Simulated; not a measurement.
# Bilayer T-PbI2: surface electronic structure

How far below the vacuum do the levels of bilayer T-PbI2 lie, and where along the normal do they sit? Spin–orbit coupling is left out of the bands unless a step names it.

Main program and level: unnamed code; DFT, PBEsol, plane-wave PAW, default files, scalar-relativistic.

This is a report of a sequence of runs, with most program output left out.

**1. Starting point**

The cell holds 6 atoms: 4 I and 2 Pb. Cell: a = 4.555 Å, b = 4.555 Å, c = 25.675 Å, α = 90.0°, β = 90.0°, γ = 120.0°. It derives from PbI2. How the cell was made: sheets cut from a layered crystal; 2 sheets; fields of 0 to 0.4 V/Å follow. Regions: L1, 1 atom (1 I); L2, 1 atom (1 Pb); L3, 1 atom (1 I); mid, 1 atom (1 I); rest, 2 atoms (1 Pb and 1 I). Vacuum lies along c.

**2. Relaxing the atoms**

The cut or typed positions aren't at rest, and spectra shift with geometry, so the relaxation comes first. A dispersion term is on, which sets the spacing of the sheets.

Contents of input.yaml:

```yaml
crystal:
  lattice:
    - [4.555, 0.0, 0.0]
    - [-2.2775, 3.944745714, 0.0]
    - [0.0, 0.0, 25.67481]
  atoms:
    - { symbol: I, position: [0.333333333, 0.666666667, 0.707884888] }
    - { symbol: Pb, position: [0.0, 0.0, 0.635872476] }
    - { symbol: I, position: [0.666666667, 0.333333333, 0.563860064] }
    - { symbol: I, position: [0.333333333, 0.666666667, 0.436139936] }
    - { symbol: Pb, position: [0.0, 0.0, 0.364127524] }
    - { symbol: I, position: [0.666666667, 0.333333333, 0.292115112] }
kpoints:
  mp_grid: { grid: [6, 6, 1] }
scf:
  occupations: { method: fermi_dirac, width: 0.02 }
  n_extra_bands: 8
hamiltonian:
  xc: pbesol
  pseudopotentials: { kind: paw }
  dispersion: d3bj
output:
  forces: true
  write_potential: true
  volumetric_format: []
relax:
  f_tol: 0.03
  max_steps: 45
```

On the command line:

```bash
dft run input.yaml --threads 4 --pin off --max-ram 11264MiB --backend cpu --events-out ev --progress --plain --runs-dir out
```

Run time: 10 s. Hardware: 4 threads of Arm Neoverse V1, shared host; peak memory 0.98 GiB; 39 s of CPU time.

Step by step:

```
step  energy less that of the first step (eV)  largest force component (eV/Å)
   1                                   0.0000                          0.0486
   2                                  -0.0244                          0.0820
   3                                  -0.0260                          0.0328
   4                                  -0.0264                          0.0004
```

Forces are held to the 12 operations that the run works with; a distortion that breaks them can't arise in this run.

The atoms that moved most (Å):

```
atom     dx     dy      dz  length
  I6  0.000  0.000   0.206   0.206
  I1  0.000  0.000  -0.206   0.206
 Pb5  0.000  0.000   0.193   0.193
 Pb2  0.000  0.000  -0.193   0.193
  I3  0.000  0.000  -0.171   0.171
  I4  0.000  0.000   0.171   0.171
```

Final coordinates:

```xyz
6
Lattice="4.5550 0.0000 0.0000 -2.2775 3.9447 0.0000 0.0000 0.0000 25.6748" Properties=species:S:1:pos:R:3
I     0.0000    2.6298   17.9684
Pb    0.0000    0.0000   16.1327
I     2.2775    1.3149   14.3055
I     0.0000    2.6298   11.3693
Pb    0.0000    0.0000    9.5421
I     2.2775    1.3149    7.7065
```

Numbers from this step:

- free energy: -53244.1866 eV
- Fermi energy: 0.9803 eV
- symmetry operations: 12
- gap on the k-mesh: 2.219 eV
- ionisation potential, upper face: 6.204 eV
- upper vacuum level less the lowest empty level (Kohn–Sham affinity): 3.985 eV
- ionisation potential, lower face: 6.204 eV

The relaxation ends 4.4 meV an atom lower, with a largest force component of 4.4e-4 eV/Å.

**3. Layer-resolved bands, DOS and potential**

This is the main run. States are solved along the surface zone's path and weighed by where they lie along the normal, since photoemission sees the top layers.

Contents of input.yaml:

```yaml
crystal:
  lattice:
    - [4.5549999999, 0.0, 0.0]
    - [-2.2774999999, 3.9447457141, 0.0]
    - [0.0, 0.0, 25.67481]
  atoms:
    - { symbol: I, position: [0.3333333333, 0.6666666667, 0.6998438767] }
    - { symbol: Pb, position: [0.0, 0.0, 0.6283466554] }
    - { symbol: I, position: [0.6666666667, 0.3333333333, 0.5571804308] }
    - { symbol: I, position: [0.3333333333, 0.6666666667, 0.4428195692] }
    - { symbol: Pb, position: [0.0, 0.0, 0.3716533446] }
    - { symbol: I, position: [0.6666666667, 0.3333333333, 0.3001561233] }
kpoints:
  mp_grid: { grid: [6, 6, 1] }
scf:
  occupations: { method: fermi_dirac, width: 0.02 }
  n_extra_bands: 14
hamiltonian:
  xc: pbesol
  pseudopotentials: { kind: paw }
output:
  forces: true
  write_potential: true
  volumetric_format: []
  dos:
    projected: true
    de: 0.05
    e_range: [-30, 12]
    method: { smearing: { sigma: 0.12, scheme: gaussian } }
  eigenstates:
    kpoints:
      - [0.33333333, 0.33333333, 0.0]
      - [0.31666667, 0.31666667, 0.0]
      - [0.3, 0.3, 0.0]
      - [0.28333333, 0.28333333, 0.0]
      - [0.26666667, 0.26666667, 0.0]
      - [0.25, 0.25, 0.0]
      # [... 40 more points ...]
      - [0.36666667, 0.26666667, 0.0]
      - [0.35, 0.3, 0.0]
    e_range: [-8.0, 6.0]
    unfold:
      supercell_matrix: [[1, 0, 0], [0, 1, 0], [0, 0, 1]]
      layers:
        axis: 3
        edges: [0.144361, 0.407237, 0.407337, 0.592663, 0.592763, 0.855639]
```

The job ended after 23 s (4 threads; peak memory 1.4 GiB).

This step gave:

```yaml
free_energy: -53242.6511 eV
zero_of_energy: valence-band maximum
share_of_occupied_states_in_no_projected_shell: 0.0031 of the occupied states in the window
ionisation_potential_upper_face: 6.203 eV
ionisation_potential_lower_face: 6.203 eV
```

A(k,E), total over k along the path and E. Zero: valence-band maximum.

Ten even steps from '_' (0.0 eV⁻¹) to '@' (7.5 eV⁻¹), each cell a mean:
```
________............::::::::::::..::::::::::::..::::....____
....__________________________________....::::::::..........
======----::....__________________....::::--------::----====
====++++++++====--::..........::--==++==============++++====
::::::::--==++++++++++++++++++++++----::::::::::------::::::
____________....::----::::::------::::............__________
____________________..::::::....____________________________
____________________________________________________________
____________________________________________________________
____________________________________________________________
::::::::----------------::----------::::::........::::::::::
================++**##@@@@@@##**++++++++++++++++++==========
--------==++++****##%%%%%%%%@@%%##++++==++++++++++++======--
::::----======++++++--::::::--==++++++++++++++++====--::::::
++++++++========::....________..::----------------====++++++
++++====--::....__________________....::::::::::::::--==++++
......__________________________________....................
____________________________________________________________
____________________________________________________________
____________________________________________________________
____________________________________________________________
____________________..........______________________________
```
Columns: k along the path (Å⁻¹) from 0 to 2.18; rows upwards: E (eV) from -6.58 to 5.83.

A(k,E), top over k along the path and E. Zero: valence-band maximum.

Ten even steps from '_' (0.01 eV⁻¹) to '@' (2.50 eV⁻¹), each cell a mean:
```
__________..........::------::::....::::::::::::::::....____
....__________________________________......::::::..........
++====----::....__________________....::----------------==++
==++++++++++++====::..........::==++++++++========++++++++==
::::::----==++++++**************++==--------::--------::::::
____________....------::::::------::::::..........__________
____________________..::::::....____________________________
____________________________________________________________
____________________________________________________________
____________________________________________________________
::::::::::------------::::::------::::::............::::::::
==--------------==++##@@@@@@##++++++++++============------==
--------====++****##%%######%%%%**++====++++++++++++====----
::::----========++==::::..::::--==++++++++==========--::::::
++++++========--....__________....::----::::::::----====++++
======--::::..______________________..::::::::::::::--======
__________________________________________..............____
____________________________________________________________
____________________________________________________________
____________________________________________________________
____________________________________________________________
__________________..............____________________________
```
Columns: k along the path (Å⁻¹) from 0 to 2.18; rows upwards: E (eV) from -6.58 to 5.83.

A(k,E), middle over k along the path and E. Zero: valence-band maximum.

Ten even steps from '_' (0.02 eV⁻¹) to '@' (2.81 eV⁻¹), each cell a mean:
```
________........__________________..::::............::..____
______________________________________....::::::::....______
==------::::..______________________....::::::::::::::----==
::------==------::..__________..::------------------------::
........::::----------------------::::::::::::::::::::......
______________..::--::::....::--::................__________
____________________..::::::..______________________________
____________________________________________________________
____________________________________________________________
____________________..........______________________________
::::----------======----------==------::::::....::::::--::::
++++============++**##%%%%%%##******************++++======++
--------====++****##%%@@@@@@@@%%**++====================----
::::----======++**++++==--====++******++++++======----::::::
++++++++========--::..______..::----------========++++++++++
**++++====--::..__________________..::::--::::::::----++++**
........________________________________....::::::::........
____________________________________________________________
____________________________________________________________
____________________________________________________________
____________________________________________________________
____________________________________________________________
```
Columns: k along the path (Å⁻¹) from 0 to 2.18; rows upwards: E (eV) from -6.58 to 5.83.

Peaks of A(k,E) at the labelled points: for each region the eleven nearest the zero at most, each over 6 % of that point's highest, and the highest may be left out; weight and spread sum the levels within three half widths or 0.3 eV, so near peaks share levels. Peaks of the spectral function, the first 40 of 66 rows:

```
point  weight on  E (eV)  A (1/eV)  weight near the peak  rms spread of levels (eV)
    K      total   -2.95     4.545                     5                      0.189
    K      total   -2.61     6.066                     6                      0.234
    K      total   -1.39     3.858                     2                          0
    K      total   -0.77     4.328                     3                      0.123
    K      total   -0.07     2.205                     2                       0.24
    K      total    3.63     3.741                     4                      0.296
    K      total    4.25     5.264                     4                       0.16
    K        top   -2.59     1.959                 1.808                      0.224
    K        top   -1.39     1.305                 0.696                          0
    K        top   -0.77     1.231                  0.86                      0.126
    K        top   -0.07     0.624                 0.592                       0.24
    K        top    3.63     1.422                 1.524                      0.296
    K        top    4.25     1.868                 1.375                      0.155
    K     middle   -2.97     2.054                 1.994                      0.187
    K     middle   -2.63      2.17                 2.381                      0.243
    K     middle   -1.39     1.247                 0.607                          0
    K     middle   -0.77     1.864                 1.279                      0.118
    K     middle   -0.07     0.956                 0.816                      0.239
    K     middle    3.63     0.896                 0.949                      0.296
    K     middle    4.27     1.528                 1.247                      0.168
    Γ      total   -1.73     2.603                     3                      0.285
    Γ      total   -0.85     10.76                    10                      0.164
    Γ      total   -0.03     2.493                     1                          0
    Γ      total    2.31     3.073                     2                      0.083
    Γ      total    3.29      5.68                     4                      0.081
    Γ      total    5.71      3.28                     2                      0.051
    Γ        top   -0.85     3.681                 3.114                      0.139
    Γ        top   -0.05     0.665                 0.233                          0
    Γ        top    2.31     1.008                 0.645                      0.083
    Γ        top    3.29     2.254                   1.6                      0.081
    Γ        top    5.71     1.159                 0.729                      0.051
    Γ     middle   -1.75     1.415                   2.1                      0.276
    Γ     middle   -1.09     3.897                 3.769                      0.189
    Γ     middle   -0.03     1.161                 0.534                          0
    Γ     middle    2.31     1.048                 0.708                      0.083
    Γ     middle    3.29      1.16                 0.798                      0.081
    M      total   -3.35     2.186                     2                      0.188
    M      total   -3.01     2.344                     2                      0.188
    M      total   -1.87     4.633                     5                      0.323
    M      total   -1.05     4.875                     5                      0.252
```

The DOS has structure finer than the step of the table below, so its rows give means over 1 eV, whole bins alone (the curve runs from -17.9 to 7.24 eV). Peaks (eV: height): total -16.0: 84.6, -11.4: 16.5, -1.3: 12.2; I 5p -2.3: 7.00, -1.3: 11.1, -0.8: 10.5, -0.3: 8.02; I 5s -11.4: 15.5; Pb 6s -7.4: 6.77, -0.3: 1.25; Pb 6p -2.7: 1.96, 3.4: 6.84, 4.0: 5.97, 4.5: 2.57.

Table of DOS by E, zero at the valence-band maximum; means over each step; values in states/eV/cell:

```
E (eV)    total     I 5p     I 5s    Pb 6s    Pb 6p    Pb 5d
   -17        0        0        0        0        0        0
   -16     20.0   0.0320   0.0435   2.2e-4  0.00274     19.9
   -15   2.5e-4        0        0        0        0   2.5e-4
   -14        0        0        0        0        0        0
   -13   3.7e-4        0   3.1e-4   5.1e-5        0        0
   -12     3.80   0.0304     3.32    0.195    0.244  0.00970
   -11     4.20  0.00942     3.92   0.0324    0.203   0.0359
   -10        0        0        0        0        0        0
    -9        0        0        0        0        0        0
    -8    0.277   0.0426  0.00558    0.228   3.0e-5        0
    -7     3.72    0.556    0.265     2.89  0.00126   7.0e-4
    -6  0.00586   8.0e-4  0.00102  0.00403        0        0
    -5        0        0        0        0        0        0
    -4   0.0226   0.0150   2.3e-4   3.6e-5  0.00714        0
    -3     3.87     2.73   0.0437   0.0121     1.06  0.00255
    -2     6.92     5.42   0.0629   0.0331     1.36  0.00494
    -1     9.58     8.95   0.0284    0.143    0.377   0.0220
     0     3.60     3.07  0.00609    0.447   0.0457  0.00255
     1        0        0        0        0        0        0
     2    0.108  0.00649  0.00987   9.8e-5   0.0868        0
     3     3.90    0.735    0.160  0.00116     2.81   1.9e-4
     4     7.22     1.88    0.108   9.3e-4     4.70   2.5e-4
     5     1.32    0.261  0.00672   5.7e-4    0.444        0
     6     4.05   0.0240   6.4e-4   7.4e-4   0.0242        0
```

Simulated valence spectra by photon energy, shown to 13 eV, since a deeper line would dwarf them at some energies; the 100 % can be that line's tail at the edge; this run's widths, added to any smearing of the DOS itself: Gaussian 0.6 eV, Lorentzian 0.1 eV. Table of intensity by binding energy, zero at the valence-band maximum; values in % of the maximum within 13 eV:

```
binding energy (eV)  21.2 eV  40.8 eV  1486.7 eV  5950 eV
               -1.0     1.02     1.01      0.966    0.667
               -0.5     4.35     3.99       4.13     2.92
                0.0     33.2     30.0       31.3     22.2
                0.5     72.4     67.9       64.9     43.8
                1.0     98.7     97.5       82.7     53.7
                1.5     84.5     84.3       69.4     45.8
                2.0     64.2     60.1       55.1     38.6
                2.5     51.3     45.5       45.7     33.1
                3.0     30.3     26.1       27.5     20.4
                3.5     8.83     7.41       8.27     6.21
                4.0     1.32     1.26       1.33    0.984
                4.5    0.577    0.639      0.668    0.504
                5.0    0.394    0.487      0.543    0.431
                5.5    0.320    0.429      0.549    0.473
                6.0    0.383    0.489      0.905    0.904
                6.5     1.98     1.81       6.06     6.90
                7.0     7.92     6.16       23.4     27.5
                7.5     7.33     5.36       20.5     24.3
                8.0    0.997    0.969       2.87     3.27
                8.5    0.192    0.461      0.768    0.731
                9.0    0.117    0.467      0.690    0.609
                9.5   0.0875    0.536      0.816    0.712
               10.0   0.0706    0.691       1.21     1.08
               10.5        -     1.41       3.51     3.32
               11.0        -     11.9       39.4     38.7
               11.5        -     27.1       98.4     98.6
               12.0        -     10.2       41.0     42.2
               12.5        -     2.62       7.43     7.38
```

Maxima picked by a test of local sharpness, so broad peaks and shoulders can be missing; peaks within 0.45 eV of a curve's cut are left out. Valence peaks, by row:

```
photon energy (eV)  binding energy (eV)  height (% of the maximum within 13 eV)  main shell  its share (%)
              21.2                7.235                                   9.691        I 5p          68.06
              21.2                1.085                                     100        I 5p           97.9
              40.8                15.94                                    1160       Pb 5d          99.95
              40.8                11.44                                   27.93        I 5s           81.5
              40.8                7.235                                   7.202        I 5p          85.04
              40.8                1.135                                     100        I 5p          97.09
              1487                15.94                                   896.5       Pb 5d          99.87
              1487                11.44                                     100        I 5s           95.1
              1487                7.235                                   27.75       Pb 6s          67.43
              1487                1.035                                   83.05        I 5p          96.17
              5950                15.94                                   547.4       Pb 5d          99.81
              5950                11.49                                     100        I 5s          95.25
              5950                7.235                                   32.79       Pb 6s          78.78
              5950                1.035                                   53.92        I 5p          93.28
```

From the valence-band maximum. Planar mean, electrostatic potential against z:

z (Å), planar mean, electrostatic potential (eV) and a bar from the least value:
```
        0       6.20 ##############################
        1       6.20 ##############################
        2       6.20 ##############################
        3       6.20 ##############################
        4       6.20 ##############################
        5       6.19 ##############################
        6       5.92 #############################
        7       1.67 #################
        8       0.00 #############
        9      -3.08 ####
       10      -3.60 ##
       11      -0.31 ############
       12       1.18 ################
       13       4.90 ##########################
       14       0.62 ##############
       15      -0.70 ###########
       16      -4.47 
       17      -0.98 ##########
       18       0.77 ###############
       19       4.03 ########################
       20       6.10 ##############################
       21       6.20 ##############################
       22       6.20 ##############################
       23       6.20 ##############################
       24       6.20 ##############################
       25       6.20 ##############################
```

(Continued in part 2 of 2.)

[Logs are printed without paths, hosts, clocks, repeated set-up lines and the standing remarks that a program may print on its own settings, such as how far it seeks lower states.]

[Hosts, paths, dates, database ids (printed as entryN), source tags and the programs' standing remarks are cut or masked in the printed files.]

[Maps of the electrostatic potential energy from the program leave out the sawtooth potential of an applied field or a dipole correction, so their vacuum need not be flat; work functions include it.]
